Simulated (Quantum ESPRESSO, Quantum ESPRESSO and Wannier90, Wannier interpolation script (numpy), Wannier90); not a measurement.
# BeCo: anisotropy of the anomalous Hall effect

Aim: see how the Hall vector of BeCo follows the direction of the moments.

Program: Quantum ESPRESSO and Wannier90. Level of theory: PBE, plane waves, spinors with spin–orbit coupling; Wannier interpolation. Results are calculated unless marked as measured.

## Step 1: Starting point

Symmetry: Pm-3m, No. 221, cubic system. The conventional cell has a = 2.606 Å, b = 2.606 Å, c = 2.606 Å, α = 90.00°, β = 90.00°, γ = 90.00°. Nearest to Be lie 8 Co at 2.26 Å. Nearest to Co lie 8 Be at 2.26 Å. Farther neighbours are not listed.

The cell is taken from the Crystallography Open Database. 

## Step 2: Self-consistent run, Quantum ESPRESSO

Without spin–orbit coupling the anomalous Hall conductivity of a collinear magnet vanishes, so the run uses two-component states. It also sets the energy scale for the windows of the Wannier step. With the coupling on, the direction of the moments lowers the symmetry and decides which components may be finite.

Starting order: parallel moments, majority spin along (0.00, 0.00, 1.00).

scf.in

```
&control
  calculation = 'scf', prefix = 'w', outdir = './tmp', pseudo_dir = './pseudo'
/
&system
  ibrav = 0, nat = 2, ntyp = 2
  ecutwfc = 82
  occupations = 'smearing', smearing = 'fd', degauss = 0.003675
  nbnd = 39
  noncolin = .true., lspinorb = .true.
  starting_magnetization(2) = 0.176, angle1(2) = 0.0000, angle2(2) = 0.0000
/
&electrons
  conv_thr = 1e-09, mixing_beta = 0.4, mixing_mode = 'plain', electron_maxstep = 100
/
CELL_PARAMETERS angstrom
 2.60600000 0.00000000 0.00000000
 0.00000000 2.60600000 0.00000000
 0.00000000 0.00000000 2.60600000
ATOMIC_SPECIES
 Be 1.0 Be.upf
 Co 1.0 Co.upf
ATOMIC_POSITIONS crystal
 Be 0.00000000 0.00000000 0.00000000
 Co 0.50000000 0.50000000 0.50000000
K_POINTS automatic
 8 8 8 0 0 0
```

Run with:

```console
OMP_NUM_THREADS=1 mpirun -n 4 pw.x -nk 4 -in scf.in > scf.out
```

Output:

```text
[excerpt: banner, timings and solver notes left out]
Program PWSCF v.7.5 starts
     bravais-lattice index     =            0
     lattice parameter (alat)  =       4.9246  a.u.
     unit-cell volume          =     119.4318 (a.u.)^3
     number of atoms/cell      =            2
     number of atomic types    =            2
     number of electrons       =        21.00
     number of Kohn-Sham states=           39
[...]
Called by *egterg:
     Called by h_psi:
                                        0.00s GPU  (     764 calls)
     General routines
     Parallel routines
=------------------------------------------------------------------------------=
   JOB DONE.
=------------------------------------------------------------------------------=
=------------------------------------------------------------------------------=
   JOB DONE.
=------------------------------------------------------------------------------=
[key lines of the parts left out:]
total magnetization       =    -0.00    -0.00     0.43 Bohr mag/cell
!    total energy              =    -333.98194980 Ry
the Fermi energy is    15.0891 ev
convergence has been achieved in  12 iterations
```

The job ended after 35 s (4 MPI ranks of Arm Neoverse V2, shared host; 2.3 min of CPU time).

This step gave:

```
Fermi energy           : 15.09 eV
magnetization          : 0, 0, 0.43 μB
absolute magnetization : 0.52 μB
```

The largest moment ends at 0.47 μB, far under the largest typed one.

## Step 3: States on the Wannier mesh

This interface needs every point of a uniform mesh, without symmetry, and many empty states for the outer window.

nscf.in

```
&control
  calculation = 'nscf', prefix = 'w', outdir = './tmp', pseudo_dir = './pseudo', verbosity = 'low'
/
&system
  ibrav = 0, nat = 2, ntyp = 2
  ecutwfc = 82
  occupations = 'smearing', smearing = 'fd', degauss = 0.003675
  nbnd = 64
  noncolin = .true., lspinorb = .true.
  starting_magnetization(2) = 0.176, angle1(2) = 0.0000, angle2(2) = 0.0000
  nosym = .true., noinv = .true.
/
&electrons
  conv_thr = 1e-09, mixing_beta = 0.4, mixing_mode = 'plain', electron_maxstep = 100, diago_full_acc = .true.
/
CELL_PARAMETERS angstrom
 2.60600000 0.00000000 0.00000000
 0.00000000 2.60600000 0.00000000
 0.00000000 0.00000000 2.60600000
ATOMIC_SPECIES
 Be 1.0 Be.upf
 Co 1.0 Co.upf
ATOMIC_POSITIONS crystal
 Be 0.00000000 0.00000000 0.00000000
 Co 0.50000000 0.50000000 0.50000000
K_POINTS crystal
125
 0.0000000000 0.0000000000 0.0000000000 0.00800000
 0.0000000000 0.0000000000 0.2000000000 0.00800000
 0.0000000000 0.0000000000 0.4000000000 0.00800000
 ... (the rest of the uniform mesh)
```

Run with:

```console
OMP_NUM_THREADS=1 mpirun -n 4 pw.x -nk 4 -in nscf.in > nscf.out
```

Output:

```text
[excerpt: banner, timings and solver notes left out]
[banner, memory and clock lines left out]
     bravais-lattice index     =            0
     lattice parameter (alat)  =       4.9246  a.u.
     unit-cell volume          =     119.4318 (a.u.)^3
     number of atoms/cell      =            2
     number of atomic types    =            2
     number of electrons       =        21.00
     number of Kohn-Sham states=           64
     kinetic-energy cutoff     =      82.0000  Ry
     charge density cutoff     =     328.0000  Ry
[...]
new r_m :   0.3572 (alat units)  1.7593 (a.u.) for type    2
     The potential is recalculated from file :
     ./tmp/w.save/charge-density
     Starting wfcs are   24 randomized atomic wfcs +   40 random wfcs
     Band Structure Calculation
     End of band structure calculation
     Number of k-points >= 100: set verbosity='high' to print the bands.
     the Fermi energy is    15.1136 ev
     (compare with:    15.0891 eV, computed in scf)
     XML data file, pseudopotentials, collected wavefunctions
                                        0.00s GPU  (     916 calls)
                                        0.00s GPU  (     916 calls)
```

Run time: 62 s. Hardware: 4 MPI ranks.

## Step 4: Overlaps, projections and spin matrices

Overlaps between neighbouring points give spreads and the position operator; the spin matrices serve the spin current.

pw2wan.in

```
&inputpp
  outdir = './tmp', prefix = 'w', seedname = 'w'
  write_mmn = .true., write_amn = .true., write_spn = .true., spn_formatted = .true.
/
```

Run with:

```console
OMP_NUM_THREADS=1 mpirun -n 4 pw2wannier90.x -in pw2wan.in > pw2wannier90.out
```

Output:

```text
[excerpt: banner, timings and solver notes left out]
[banner, memory and clock lines left out]
     Reading nscf_save data
     ./tmp/w.save/
     IMPORTANT: XC functional enforced from input :
     Exchange-correlation= PBE
                           (   1   4   3   4   0   0   0)
     Any further DFT definition will be discarded
     Please, verify this is what you really want
     Reading collected, re-writing distributed wavefunctions
      Spin CASE ( non-collinear )
  Wannier mode is: standalone
  -----------------
  *** Reading nnkp
  -----------------
[...]
0.000000    0.000000    0.000000  1  1  1    1.000000
[... cut ...]
  *** Compute  A projections
  Number of local k points =      125
  AMN calculated
  ---------------
  *** Compute  M
  ---------------
  Number of local k points =      125
  MMN calculated
  ------------------
  *** Compute  Spin
  ------------------
  Number of local k points =      125
  SPIN calculated
  *** Orbital terms are not computed
  *** SHC terms are not computed
  ----------------
  *** Write bands
  ----------------
  *** Plot info is not printed
  *** Parity info is not printed
  ------------
  *** Stop pp
  ------------
     Internal routines:
     Internal routines:
```

Run time: 18 s. Hardware: 4 MPI ranks; 72 s of CPU time.

## Step 5: Subspace and localisation

Wannier90 first disentangles the subspace, then fixes the gauge.

w.win

```
num_wann = 26
num_bands = 54
exclude_bands = 1-10
dis_win_max = 65.1
dis_froz_max = 18.09
dis_num_iter = 200
dis_conv_tol = 1e-7
dis_mix_ratio = 0.8
num_iter = 200
conv_tol = 1e-6
conv_window = 4
num_print_cycles = 50
guiding_centres = true
spinors = true
spn_formatted = true
write_u_matrices = true
begin projections
f=0.000000,0.000000,0.000000:s;p
f=0.500000,0.500000,0.500000:s;p;d
end projections
begin unit_cell_cart
ang
 2.60600000 0.00000000 0.00000000
 0.00000000 2.60600000 0.00000000
 0.00000000 0.00000000 2.60600000
end unit_cell_cart
begin atoms_frac
Be 0.00000000 0.00000000 0.00000000
Co 0.50000000 0.50000000 0.50000000
end atoms_frac
mp_grid = 5 5 5
begin kpoints
 0.0000000000 0.0000000000 0.0000000000
 0.0000000000 0.0000000000 0.2000000000
 0.0000000000 0.0000000000 0.4000000000
 ... (the rest of the uniform mesh)
end kpoints
```

Run with:

```console
OMP_NUM_THREADS=1 mpirun -n 4 wannier90.x w > wannier90.out
```

Output:

```text
[excerpt: banners, tables of k-points and intermediate centres left out]
                                    SYSTEM
                                    ------
                              Lattice Vectors (Ang)
                    a_1     2.606000   0.000000   0.000000
                    a_2     0.000000   2.606000   0.000000
                    a_3     0.000000   0.000000   2.606000
                   Unit Cell Volume:      17.69796  (Ang^3)
                        Reciprocal-Space Vectors (Ang^-1)
                    b_1     2.411046   0.000000   0.000000
[...]
 All done: wannier90 exiting
```

Numbers from this step:

| Quantity | Value |
| --- | --- |
| gauge-invariant spread | 13.61 Å² |
| diagonal spread | 0.003057 Å² |
| off-diagonal spread | 4.061 Å² |
| total spread | 17.67 Å² |

## Step 6: Berry-phase sums

Now the model is summed over the zone. Several meshes show the convergence; the finer ones use the symmetry of the state to skip equivalent points.

A script takes Wannier90's subspace and gauge as they are, with no iterations of its own, and reads the exact spin matrices. Pairs of states closer than 0.02 eV are damped in the spin and orbital sums (the key broadening serves the optics alone). Meshes are rounded to multiples of the Wannier mesh, and the results are averaged over the point group, which imposes its zeros and equalities. The key l_leaves_out drops the listed p shells from the orbital operator. Vectors are given as (σ_yz, σ_zx, σ_xy). The axis is that of the majority spin, which the programs print as a positive magnetization (up less down electrons); the magnetic moment of electrons points against their spin, so papers that count along it give the other sign.

berry.in

```
seed = w
model = wannier90
reduce_mesh = true
fermi_energy = 15.08907
temperature = 200
threads = 4
electrons = 11
moments = -0.000 0.000 -0.027  0.000 0.000 0.467
meshes = 40 40 40  80 80 80  120 120 120
outer_window = 5.27 65.1
frozen_window = 5.27 18.09
l_leaves_out = 2 4  # p shells of the metals
broadening = 0.1
plane = -0.5 -0.5 -0.0  1 0 0  0 1 0
plane_points = 61
node_window = 0.2
node_mesh = 14
```

Run with:

```console
python berry.py berry.in
```

Output:

```text
Wannier interpolation of Berry-phase quantities

 bands 54, functions 26, k-points 125 (5 5 5), neighbours 6
 states in the outer window: 48 to 53; frozen: 12 to 14
 subspace: Omega_I = 13.6052 A^2 [...]; least singular value of the projections 3.12e-01; [...]; share on the trial orbitals 0.9831
 total spread 17.6691 A^2
   n      centre (A)                     spread (A^2)
   1    0.3075    0.1292   -0.2420     0.6465
   2    0.2483   -0.2147    0.2333     0.6542
   3    0.0561    0.1087    0.3937     0.6461
   4    0.0714   -0.0817   -0.3875     0.6541
   5   -0.3698    0.1175   -0.1392     0.6462
   6   -0.3824   -0.0914    0.0855     0.6540
[...]
sums are averaged over 16 operations of the point group (8 with time reversal)
 Fermi level of the model for 11 electrons at 200 K: 15.0645 eV (-25 meV from the typed one)
 model ready after 11 s

 anomalous Hall conductivity at the Fermi level (S/cm)
   mesh            T = 0: yz          zx          xy    |  T: yz          zx          xy       seconds   points summed
   40   40   40          0.0         0.0       219.9  |         0.0         0.0       221.0      21.7     64000
   80   80   80          0.0         0.0       320.0  |         0.0         0.0       219.4      17.6     50625
  120  120  120          0.0         0.0       215.8  |         0.0         0.0       219.7      55.3    147875
 mesh 40 40 40: spin Hall z:xy x:yz y:zx     139.5     328.5     178.0; orbital    1456.7    1481.0    1555.4; Nernst   0.000   0.000  -0.111
 mesh 80 80 80: spin Hall z:xy x:yz y:zx     124.1     299.1     176.0; orbital    1458.3    1480.6    1554.2; Nernst   0.000   0.000   0.048
 mesh 120 120 120: spin Hall z:xy x:yz y:zx     125.1     291.0     171.4; orbital    1455.6    1477.7    1553.0; Nernst   0.000   0.000  -0.019
 largest part removed by the averaging on the shifted mesh 40 40 40 (noise of model and mesh): ahc 2, shc 18, ohc 10

 at the Fermi level, T = 200 K: states below 11.000, density of states 1.882 /eV a cell
 anomalous Nernst conductivity yz zx xy (A/(m K)):     0.000     0.000    -0.019
 plasma energies xx yy zz (eV):    6.686    6.686    6.694
 spin moment of the model (muB):    0.000    0.000    0.432
 orbital moment about the atoms (muB):   0.0000   0.0000   0.0387
 spin Hall conductivity ((hbar/e) S/cm); rows current, columns field
   x         0.0        0.0        0.0
             0.0        0.0      291.0
             0.0     -171.4        0.0
   y         0.0        0.0     -291.0
             0.0        0.0        0.0
           171.4        0.0        0.0
   z         0.0      125.1        0.0
          -125.1        0.0        0.0
             0.0        0.0        0.0
 orbital (atom-centred) Hall conductivity ((hbar/e) S/cm); rows current, columns field
   x         0.0        0.0        0.0
             0.0        0.0     1477.7
             0.0    -1553.0        0.0
   y         0.0        0.0    -1477.7
             0.0        0.0        0.0
          1553.0        0.0        0.0
   z         0.0     1455.6        0.0
         -1455.6        0.0        0.0
             0.0        0.0        0.0
[...]
curvature map on 61 x 61 points: largest |Omega| x y z (A^2)        7.9        8.0       10.5

 touching points of neighbouring bands within 0.2 eV: 9 found (7 s; the search isn't exhaustive)
    k (fractional)              lower band  E-EF (eV)  Chern number
   0.0571   0.0502  -0.0001       10       0.144 line or unresolved
   0.0316   0.1735   0.0018       10      -0.167 line or unresolved
  -0.3381  -0.3826  -0.4996        8      -0.031 line or unresolved
  -0.1161  -0.2210  -0.4976       11      -0.182 line or unresolved
  -0.1965  -0.1346  -0.4999       11      -0.167 line or unresolved
  -0.3403   0.3859   0.4998        8      -0.008 line or unresolved
   0.0533   0.0539   0.0000       10       0.144 line or unresolved
  -0.1920   0.1386   0.4986       11      -0.165 line or unresolved
   0.1331  -0.1985  -0.4974       11      -0.167 line or unresolved

 done after 117 s
```

It took 2 min on 4 threads; peak memory 0.4 GiB.

The model could not be held against a path, so its sums are not taken as properties.

Numbers from this step:

```yaml
least_singular_value_of_the_projections: 0.3124
```

## Step 7: SCF on spinors, Quantum ESPRESSO

The moments are set along another axis, and the chain is run anew.

Starting order: parallel moments, majority spin along (0.58, 0.58, 0.58).

scf.in, as its differences from that of step 2:

```diff
@@ -9,3 +9,3 @@
   noncolin = .true., lspinorb = .true.
-  starting_magnetization(2) = 0.176, angle1(2) = 0.0000, angle2(2) = 0.0000
+  starting_magnetization(2) = 0.176, angle1(2) = 54.7356, angle2(2) = 45.0000
 /
```

Run with:

```console
OMP_NUM_THREADS=1 mpirun -n 4 pw.x -nk 4 -in scf.in > scf.out
```

Output:

```text
[excerpt: banner, timings and solver notes left out]
[banner, memory and clock lines left out]
     bravais-lattice index     =            0
     lattice parameter (alat)  =       4.9246  a.u.
     unit-cell volume          =     119.4318 (a.u.)^3
     number of atoms/cell      =            2
     number of atomic types    =            2
     number of electrons       =        21.00
[...]
xc contribution           =     -60.99264027 Ry
     ewald contribution        =    -197.87065406 Ry
     total magnetization       =     0.25     0.25     0.25 Bohr mag/cell
     absolute magnetization    =     0.52 Bohr mag/cell
     convergence has been achieved in  12 iterations
     XML data file, charge density, pseudopotentials, collected wavefunctions
                                        0.00s GPU  (     688 calls)
                                        0.00s GPU  (     688 calls)
[key lines of the parts left out:]
!    total energy              =    -333.98194982 Ry
the Fermi energy is    15.0891 ev
```

Wall time 33 s (4 MPI ranks); 2.2 min of CPU time.

Read from the output:

| Property | Result |
| --- | --- |
| Fermi energy | 15.09 eV |
| magnetization | 0.25, 0.25, 0.25 μB |
| absolute magnetization | 0.52 μB |

The largest moment ends at 0.47 μB, far under the largest typed one.

(Part 1 of 2 ends here.)

[Logs and program files are shortened in this print: banners, set-up blocks, solver, clock and traceback lines can be left out without a mark of their own.]

[Logs are printed without paths, hosts, clocks, repeated set-up lines and the standing remarks that a program may print on its own settings, such as how far it seeks lower states.]

[Hosts, paths, dates, database ids (printed as entryN), source tags and the programs' standing remarks are cut or masked in the printed files.]

[Where a cell is said to come from a database of computed structures, the database is the Materials Project.]

[Lattice constants of own cells that a recipe calls measured were typed without a cited source.]
